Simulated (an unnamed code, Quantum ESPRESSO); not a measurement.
**AlN (F-43m): what a setting does to the phonons**

Which settings are enough for the phonons of AlN (F-43m)?

Main program and level: Quantum ESPRESSO 7.5; DFT LDA, scalar-relativistic, plane waves, PseudoDojo stringent norm-conserving pseudopotentials.

This is a report of a sequence of runs, with most program output left out.

### 1. Set-up

The structure is cubic, space group F-43m (No. 216). Conventional cell: a = 4.368 Å, b = 4.368 Å, c = 4.368 Å, α = 90.00°, β = 90.00°, γ = 90.00°. Al has 4 N at 1.89 Å nearest. Nearest to N lie 4 Al at 1.89 Å. Farther neighbours and most contacts between anions are not listed.

### 2. A probe with smearing

A cheap run with smearing and empty bands tells whether the crystal has a gap, which decides between fixed occupations and smearing later on.

Input file probe.in:

```
 &control
    calculation='scf',
    prefix='x',
    outdir='./tmp',
    pseudo_dir='./pseudo',
    tprnfor=.true.,
    tstress=.true.,
    verbosity='high',
 /
 &system
    ibrav=0,
    nat=2,
    ntyp=2,
    ecutwfc=84.0,
    occupations='smearing',
    smearing='gaussian',
    degauss=0.01,
 /
 &electrons
    conv_thr=1.0d-07,
    mixing_beta=0.7,
    electron_maxstep=100,
 /
ATOMIC_SPECIES
 Al     26.9815  Al.upf
 N      14.0070  N.upf
CELL_PARAMETERS angstrom
    -2.183993560    0.000000000    2.183993560
     0.000000000    2.183993560    2.183993560
    -2.183993560    2.183993560    0.000000000
ATOMIC_POSITIONS crystal
 Al     0.000000000   0.000000000   0.000000000
 N      0.750000000   0.750000000   0.750000000
K_POINTS automatic
 8 8 8 0 0 0
```

Started as:

```sh
$ OMP_NUM_THREADS=1 mpirun -n 2 pw.x -nk 2 -in probe.in > probe.out
```

Wall time 3 s (2 MPI ranks of AMD EPYC 9R14 (Zen 4), shared host); 5.6 s of CPU time.

Numbers from this step:

```
volume per atom   : 10.42 Å³
pressure          : -4.795 GPa
gap on the k-mesh : 3.260 eV
```

A gap of 3.3 eV opens on this mesh, so the crystal is taken as an insulator; the start stands at -4.8 GPa.

### 3. Relaxing the cell and atoms

The relaxation runs at a cutoff a fifth above that of the response, since stress converges more slowly with the basis than frequencies do. Forces and stress are brought to rest with tight thresholds.

Input file relax.in:

```
 &control
    calculation='vc-relax',
    prefix='x',
    outdir='./tmp',
    pseudo_dir='./pseudo',
    tprnfor=.true.,
    tstress=.true.,
    forc_conv_thr=2.0d-05,
    etot_conv_thr=1.0d-07,
    nstep=40,
 /
 &system
    ibrav=0,
    nat=2,
    ntyp=2,
    ecutwfc=101,
    occupations='fixed',
    nbnd=6,
 /
 &electrons
    conv_thr=1.0d-11,
    mixing_beta=0.7,
    electron_maxstep=100,
 /
 &ions
 /
 &cell
    press_conv_thr=0.2,
 /
ATOMIC_SPECIES
 Al     26.9815  Al.upf
 N      14.0070  N.upf
CELL_PARAMETERS angstrom
    -2.183993560    0.000000000    2.183993560
     0.000000000    2.183993560    2.183993560
    -2.183993560    2.183993560    0.000000000
ATOMIC_POSITIONS crystal
 Al     0.000000000   0.000000000   0.000000000
 N      0.750000000   0.750000000   0.750000000
K_POINTS automatic
 8 8 8 0 0 0
```

Started as:

```sh
$ OMP_NUM_THREADS=1 mpirun -n 2 pw.x -nk 2 -in relax.in > relax.out
```

Elapsed: 14 s, on 2 MPI ranks; 27 s of CPU time.

Relaxation path:

```
step  energy less that of the first step (eV)  largest force (eV/Å)  pressure (GPa)  volume (Å³)
   1                                   0.0000                0.0000           -4.83        20.83
   2                                  -0.0076                0.0000            0.13        20.33
   3                                  -0.0076                0.0000           -0.01        20.34
   4                                  -0.0076                0.0000            0.00        20.34
   5                                  -0.0076                0.0000            0.00        20.34
```

```
conventional cell, symmetrised  before  after  change
                         a (Å)   4.368  4.333  -0.8 %
                         b (Å)   4.368  4.333  -0.8 %
                         c (Å)   4.368  4.333  -0.8 %
              volume (Å³/atom)   10.42  10.17  -2.4 %
```

Final coordinates:

```xyz
2
Lattice="-2.1665 0.0000 2.1665 0.0000 2.1665 2.1665 -2.1665 2.1665 0.0000" Properties=species:S:1:pos:R:3 pbc="T T T"
Al    0.0000    0.0000    0.0000
N    -3.2498    3.2498    3.2498
```

The last row of the table of steps is pw.x's closing run on a basis chosen anew for the final cell, so its energy can jump.

Numbers from this step:

```
volume per atom   : 10.17 Å³
pressure          : 0.002 GPa
gap on the k-mesh : 3.271 eV
```

The volume changes by -2.4 % from the cell with which this run began.

### 4. Self-consistent run for the response

The response is built on this ground state, so it is converged far tighter than an energy would need. With a gap, occupations are fixed, which also allows the response to an electric field.

Input file scf.in:

```
 &control
    calculation='scf',
    prefix='x',
    outdir='./tmp',
    pseudo_dir='./pseudo',
    tprnfor=.true.,
    tstress=.true.,
 /
 &system
    ibrav=0,
    nat=2,
    ntyp=2,
    ecutwfc=84.0,
    occupations='fixed',
    nbnd=6,
 /
 &electrons
    conv_thr=1.0d-12,
    mixing_beta=0.7,
    electron_maxstep=100,
 /
ATOMIC_SPECIES
 Al     26.9815  Al.upf
 N      14.0070  N.upf
CELL_PARAMETERS angstrom
    -2.166501375    0.000000000    2.166501375
     0.000000000    2.166501375    2.166501375
    -2.166501375    2.166501375    0.000000000
ATOMIC_POSITIONS crystal
 Al     0.000000000   0.000000000   0.000000000
 N      0.750000000   0.750000000   0.750000000
K_POINTS automatic
 8 8 8 0 0 0
```

Started as:

```sh
$ OMP_NUM_THREADS=1 mpirun -n 2 pw.x -nk 2 -in scf.in > scf.out
```

Wall time 4.3 s (2 MPI ranks).

Numbers from this step:

* pressure: 0.01200 GPa
* gap on the k-mesh: 3.270 eV

The cell stands at 0.012 GPa, close enough for phonons.

### 5. Zone-centre response

At q = 0 one unit cell holds all displacements; symmetry groups them into irreducible representations that are solved one by one. The response to a field gives ε∞ and the Born charges, which polar modes need.

Input file ph.in:

```
phonons
 &inputph
    prefix='x',
    outdir='./tmp',
    fildyn='g.dyn',
    tr2_ph=1.0d-18,
    epsil=.true.,
 /
0.000000000000 0.000000000000 0.000000000000
```

Started as:

```sh
$ OMP_NUM_THREADS=1 mpirun -n 2 ph.x -nk 2 -in ph.in > ph.out
```

Run time: 24 s. Hardware: 2 MPI ranks; 48 s of CPU time.

Numbers from this step:

```yaml
miss_of_the_charge_sum_rule: 0.003080 e
largest_acoustic_frequency_at_the_zone_centre_before_the_sum_rule: 1.15 cm⁻¹
highest_optical_zone_centre_mode_no_lo_to_term: 669.5 cm⁻¹
lowest_optical_zone_centre_mode: 669.5 cm⁻¹
mean_high_frequency_dielectric_constant: 4.5
largest_born_charge_in_size_third_of_the_trace: 2.531 e
```

Born charge (rows field, columns displacement), before the sum rule (e), principal values of the symmetric part by kind of site:

```
atom  atoms with these values    low  middle   high   mean
 Al1                        1   2.53    2.53   2.53   2.53
  N2                        1  -2.53   -2.53  -2.53  -2.53
```

In full for Al1:

```
2.53 0.00 0.00
0.00 2.53 0.00
0.00 0.00 2.53
```

High-frequency dielectric tensor:

```
4.50 0.00 0.00
0.00 4.50 0.00
0.00 0.00 4.50
```

The acoustic modes at Γ come out as far as 1.1 cm⁻¹ from zero, where they should vanish, a small numerical error; the Born charges miss their sum rule by 0.0031 e, which is good.

### 6. Modes with the sum rule

A rigid shift of the crystal must cost nothing, but grids and finite bases break this; the acoustic sum rule is imposed before the matrix is diagonalised again. With Born charges the intensities follow, and the static dielectric tensor.

Input file dynmat.in:

```
 &input
    fildyn='g.dyn',
    asr='simple',
    fileig='dynmat.eig',
    lperm=.true.,
 /
```

Started as:

```sh
$ dynmat.x -in dynmat.in > dynmat.out
```

Elapsed: 0.68 s, on 1 thread.

Read from the output:

- mean static dielectric constant: 8.247

Unit eigenvectors of the mass-weighted matrix after the sum rule; no LO-TO term. Modes at Γ, with each element's share of the kinetic energy:

```
mode  frequency (cm⁻¹)  symmetry  Al %  N %
   1               0.0  acoustic    66   34
   2               0.0  acoustic    66   34
   3               0.0  acoustic    66   34
   4             669.5        T2    34   66
   5             669.5        T2    34   66
   6             669.5        T2    34   66
```

Displacements in mode 4 (669.5 cm⁻¹), the largest set to 1:
```
Al1  0.00 -0.52  0.47
N2   0.00  1.00 -0.90
```

Degenerate modes summed, no LO-TO term. Infrared lines, with heights relative to the strongest:

```
position (cm⁻¹)  lines merged  label  IR intensity, relative
            670             3     T2                     100
```

Static dielectric tensor (ions relaxed, fixed cell):

```
8.25 0.00 0.00
0.00 8.25 0.00
0.00 0.00 8.25
```

The rule moves no optical mode by more than 0.1 cm⁻¹.

### 7. The LO-TO splitting (1 0 0)

A longitudinal polar mode sets up a macroscopic field that stiffens it; the term hangs on the direction from which q goes to zero.

Input file dynmat.in:

```
 &input
    fildyn='g.dyn',
    asr='simple',
    fileig='dynmat.eig',
    q(1)=1.0,
    q(2)=0.0,
    q(3)=0.0,
 /
```

Started as:

```sh
$ dynmat.x -in dynmat.in > dynmat.out
```

The job ended after 0.66 s (1 thread).

This step gave:

- highest mode moved by the LO-TO term: 906.3 cm⁻¹

Zone-centre frequencies as printed; negative means imaginary. Modes:

```
mode  frequency (cm⁻¹)
   1                 0
   2                 0
   3                 0
   4             669.5
   5             669.5
   6             906.3
```

The field moves one mode, from 670 to 906 cm⁻¹; the others stay.

### 8. Ground state, cutoff 29 Ry

Energy, stress and frequencies converge at unlike rates, so the cutoff is scanned on the frequencies themselves.

scf.in, as its differences from that of step 4:

```diff
@@ -12,3 +12,3 @@
     ntyp=2,
-    ecutwfc=84.0,
+    ecutwfc=29.0,
     occupations='fixed',
```

Started as:

```sh
$ OMP_NUM_THREADS=1 mpirun -n 2 pw.x -nk 2 -in scf.in > scf.out
```

Run time: 1.6 s. Hardware: 2 MPI ranks; 2.8 s of CPU time.

### 9. Zone-centre response, cutoff 29 Ry

It starts from a fresh copy of the ground state of step 8.

ph.in, as its differences from that of step 5:

```diff
@@ -4,3 +4,3 @@
     outdir='./tmp',
-    fildyn='g.dyn',
+    fildyn='s.dyn',
     tr2_ph=1.0d-18,
```

Started as:

```sh
$ OMP_NUM_THREADS=1 mpirun -n 2 ph.x -nk 2 -in ph.in > ph.out
```

Elapsed: 4.4 s, on 2 MPI ranks.

### 10. Self-consistent run for the response, cutoff 42 Ry

scf.in, as its differences from that of step 8:

```diff
@@ -12,3 +12,3 @@
     ntyp=2,
-    ecutwfc=29.0,
+    ecutwfc=42.0,
     occupations='fixed',
```

Started as:

```sh
$ OMP_NUM_THREADS=1 mpirun -n 2 pw.x -nk 2 -in scf.in > scf.out
```

Run time: 2.1 s. Hardware: 2 MPI ranks; 3.9 s of CPU time.

### 11. Linear response at Γ, cutoff 42 Ry

It starts from a fresh copy of the ground state of step 10.

ph.in is that of step 9.

Started as:

```sh
$ OMP_NUM_THREADS=1 mpirun -n 2 ph.x -nk 2 -in ph.in > ph.out
```

Wall time 9 s (2 MPI ranks).

### 12. Ground state, cutoff 55 Ry

scf.in, as its differences from that of step 10:

```diff
@@ -12,3 +12,3 @@
     ntyp=2,
-    ecutwfc=42.0,
+    ecutwfc=55.0,
     occupations='fixed',
```

Started as:

```sh
$ OMP_NUM_THREADS=1 mpirun -n 2 pw.x -nk 2 -in scf.in > scf.out
```

Wall time 2.4 s (2 MPI ranks).

### 13. Zone-centre response, cutoff 55 Ry

It starts from a fresh copy of the ground state of step 12.

ph.in is that of step 11.

Started as:

```sh
$ OMP_NUM_THREADS=1 mpirun -n 2 ph.x -nk 2 -in ph.in > ph.out
```

The job ended after 15 s (2 MPI ranks).

### 14. Self-consistent run for the response, cutoff 67 Ry

scf.in, as its differences from that of step 12:

```diff
@@ -12,3 +12,3 @@
     ntyp=2,
-    ecutwfc=55.0,
+    ecutwfc=67.0,
     occupations='fixed',
```

Started as:

```sh
$ OMP_NUM_THREADS=1 mpirun -n 2 pw.x -nk 2 -in scf.in > scf.out
```

Run time: 3.2 s. Hardware: 2 MPI ranks; 6 s of CPU time.

### 15. Linear response at Γ, cutoff 67 Ry

It starts from a fresh copy of the ground state of step 14.

ph.in is that of step 13.

Started as:

```sh
$ OMP_NUM_THREADS=1 mpirun -n 2 ph.x -nk 2 -in ph.in > ph.out
```

Run time: 16 s. Hardware: 2 MPI ranks.

The highest optical mode without the LO-TO term lies at 668.8 cm⁻¹, -0.2 from the run before.

### 16. Linear response at Γ, cutoff 84 Ry

It starts from a fresh copy of the ground state of step 4.

ph.in is that of step 15.

Elapsed: 25 s, on 2 MPI ranks; 49 s of CPU time.

The highest optical mode without the LO-TO term lies at 669.5 cm⁻¹, +0.7 from the run before.

### 17. Ground state, cutoff 105 Ry

scf.in, as its differences from that of step 14:

```diff
@@ -12,3 +12,3 @@
     ntyp=2,
-    ecutwfc=67.0,
+    ecutwfc=105.0,
     occupations='fixed',
```

Started as:

```sh
$ OMP_NUM_THREADS=1 mpirun -n 2 pw.x -nk 2 -in scf.in > scf.out
```

The job ended after 5.2 s (2 MPI ranks; 10 s of CPU time).

### 18. Zone-centre response, cutoff 105 Ry

It starts from a fresh copy of the ground state of step 17.

ph.in is that of step 16.

Started as:

```sh
$ OMP_NUM_THREADS=1 mpirun -n 2 ph.x -nk 2 -in ph.in > ph.out
```

Run time: 34 s. Hardware: 2 MPI ranks.

The highest optical mode without the LO-TO term lies at 669.5 cm⁻¹, +0.0 from the run before.

### 19. The series together: ecutwfc

No sum rule. Series, by row:

```
ecutwfc (Ry)  mode 1 (cm⁻¹)  mode 2 (cm⁻¹)  mode 3 (cm⁻¹)  mode 4 (cm⁻¹)  mode 5 (cm⁻¹)  mode 6 (cm⁻¹)  mean ε∞  pressure (GPa)  CPU time (s)
          29          16.03          16.03          16.03          699.9          699.9          699.9    4.766          -68.69          11.1
          42          -3.71          -3.71          -3.71          677.3          677.3          677.3    4.559          -29.26          21.5
          55           0.72           0.72           0.72            669            669            669    4.507           -7.66          33.3
          67           1.48           1.48           1.48          668.8          668.8          668.8    4.501           -1.25          37.7
          84           1.15           1.15           1.15          669.5          669.5          669.5      4.5            0.01            57
         105           1.93           1.93           1.93          669.5          669.5          669.5      4.5               0          77.3
```

Shifts of the modes along the series. Table of frequency less that of the tightest run, optical mode 1 by ecutwfc:

```
ecutwfc (Ry)  frequency less that of the tightest run, optical mode 1 (cm⁻¹)
        29.0                                                            30.3
        42.0                                                            7.73
        55.0                                                           -0.58
        67.0                                                           -0.77
        84.0                                                           -0.04
       105.0                                                               0
```

The optical modes lie up to 30.3 cm⁻¹ from the reference run of the series, and 0.04 cm⁻¹ in the run next to it. These are the frequencies of ph.x before the sum rule.

### 20. Ground state, conv_thr 0.0001 Ry

scf.in, as its differences from that of step 17:

```diff
@@ -12,3 +12,3 @@
     ntyp=2,
-    ecutwfc=105.0,
+    ecutwfc=84.0,
     occupations='fixed',
@@ -17,3 +17,3 @@
  &electrons
-    conv_thr=1.0d-12,
+    conv_thr=1.0d-04,
     mixing_beta=0.7,
```

Started as:

```sh
$ OMP_NUM_THREADS=1 mpirun -n 2 pw.x -nk 2 -in scf.in > scf.out
```

Run time: 2.5 s. Hardware: 2 MPI ranks.

### 21. Linear response at Γ, conv_thr 0.0001 Ry

A loose ground state leaves noise in the wavefunctions that the response inherits.

It starts from a fresh copy of the ground state of step 20.

ph.in is that of step 18.

Started as:

```sh
$ OMP_NUM_THREADS=1 mpirun -n 2 ph.x -nk 2 -in ph.in > ph.out
```

Elapsed: 25 s, on 2 MPI ranks; 49 s of CPU time.

### 22. Self-consistent run for the response, conv_thr 1e-06 Ry

scf.in, as its differences from that of step 20:

```diff
@@ -17,3 +17,3 @@
  &electrons
-    conv_thr=1.0d-04,
+    conv_thr=1.0d-06,
     mixing_beta=0.7,
```

Started as:

```sh
$ OMP_NUM_THREADS=1 mpirun -n 2 pw.x -nk 2 -in scf.in > scf.out
```

Elapsed: 2.9 s, on 2 MPI ranks; 5.4 s of CPU time.

### 23. Linear response at Γ, conv_thr 1e-06 Ry

It starts from a fresh copy of the ground state of step 22.

ph.in is that of step 21.

Started as:

```sh
$ OMP_NUM_THREADS=1 mpirun -n 2 ph.x -nk 2 -in ph.in > ph.out
```

Elapsed: 24 s, on 2 MPI ranks; 48 s of CPU time.

### 24. Ground state, conv_thr 1e-08 Ry

scf.in, as its differences from that of step 22:

```diff
@@ -17,3 +17,3 @@
  &electrons
-    conv_thr=1.0d-06,
+    conv_thr=1.0d-08,
     mixing_beta=0.7,
```

Started as:

```sh
$ OMP_NUM_THREADS=1 mpirun -n 2 pw.x -nk 2 -in scf.in > scf.out
```

Wall time 3.2 s (2 MPI ranks); 6 s of CPU time.

### 25. Linear response at Γ, conv_thr 1e-08 Ry

It starts from a fresh copy of the ground state of step 24.

ph.in is that of step 23.

Started as:

```sh
$ OMP_NUM_THREADS=1 mpirun -n 2 ph.x -nk 2 -in ph.in > ph.out
```

It took 25 s on 2 MPI ranks; 49 s of CPU time.

### 26. Ground state, conv_thr 1e-10 Ry

scf.in, as its differences from that of step 24:

```diff
@@ -17,3 +17,3 @@
  &electrons
-    conv_thr=1.0d-08,
+    conv_thr=1.0d-10,
     mixing_beta=0.7,
```

Started as:

```sh
$ OMP_NUM_THREADS=1 mpirun -n 2 pw.x -nk 2 -in scf.in > scf.out
```

Run time: 3.6 s. Hardware: 2 MPI ranks; 6.8 s of CPU time.

### 27. Linear response at Γ, conv_thr 1e-10 Ry

It starts from a fresh copy of the ground state of step 26.

ph.in is that of step 25.

Started as:

```sh
$ OMP_NUM_THREADS=1 mpirun -n 2 ph.x -nk 2 -in ph.in > ph.out
```

Elapsed: 25 s, on 2 MPI ranks; 49 s of CPU time.

The highest optical mode without the LO-TO term lies at 669.5 cm⁻¹, +0.3 from the run before; 21 response iterations.

### 28. Self-consistent run for the response, conv_thr 1e-12 Ry

scf.in, as its differences from that of step 26:

```diff
@@ -17,3 +17,3 @@
  &electrons
-    conv_thr=1.0d-10,
+    conv_thr=1.0d-12,
     mixing_beta=0.7,
```

Started as:

```sh
$ OMP_NUM_THREADS=1 mpirun -n 2 pw.x -nk 2 -in scf.in > scf.out
```

Wall time 4.2 s (2 MPI ranks).

### 29. Linear response at Γ, conv_thr 1e-12 Ry

It starts from a fresh copy of the ground state of step 28.

ph.in is that of step 27.

Started as:

```sh
$ OMP_NUM_THREADS=1 mpirun -n 2 ph.x -nk 2 -in ph.in > ph.out
```

Elapsed: 24 s, on 2 MPI ranks; 48 s of CPU time.

The highest optical mode without the LO-TO term lies at 669.5 cm⁻¹, -0.0 from the run before; 21 response iterations.

### 30. The series together: conv_thr

(Part 1 of 2 ends here.)

[Host names and launcher messages were left out of these logs when they were recorded.]

[Logs are printed without paths, hosts, clocks, repeated set-up lines and the standing remarks that a program may print on its own settings, such as how far it seeks lower states.]

[Hosts, paths, dates, database ids (printed as entryN), source tags and the programs' standing remarks are cut or masked in the printed files.]
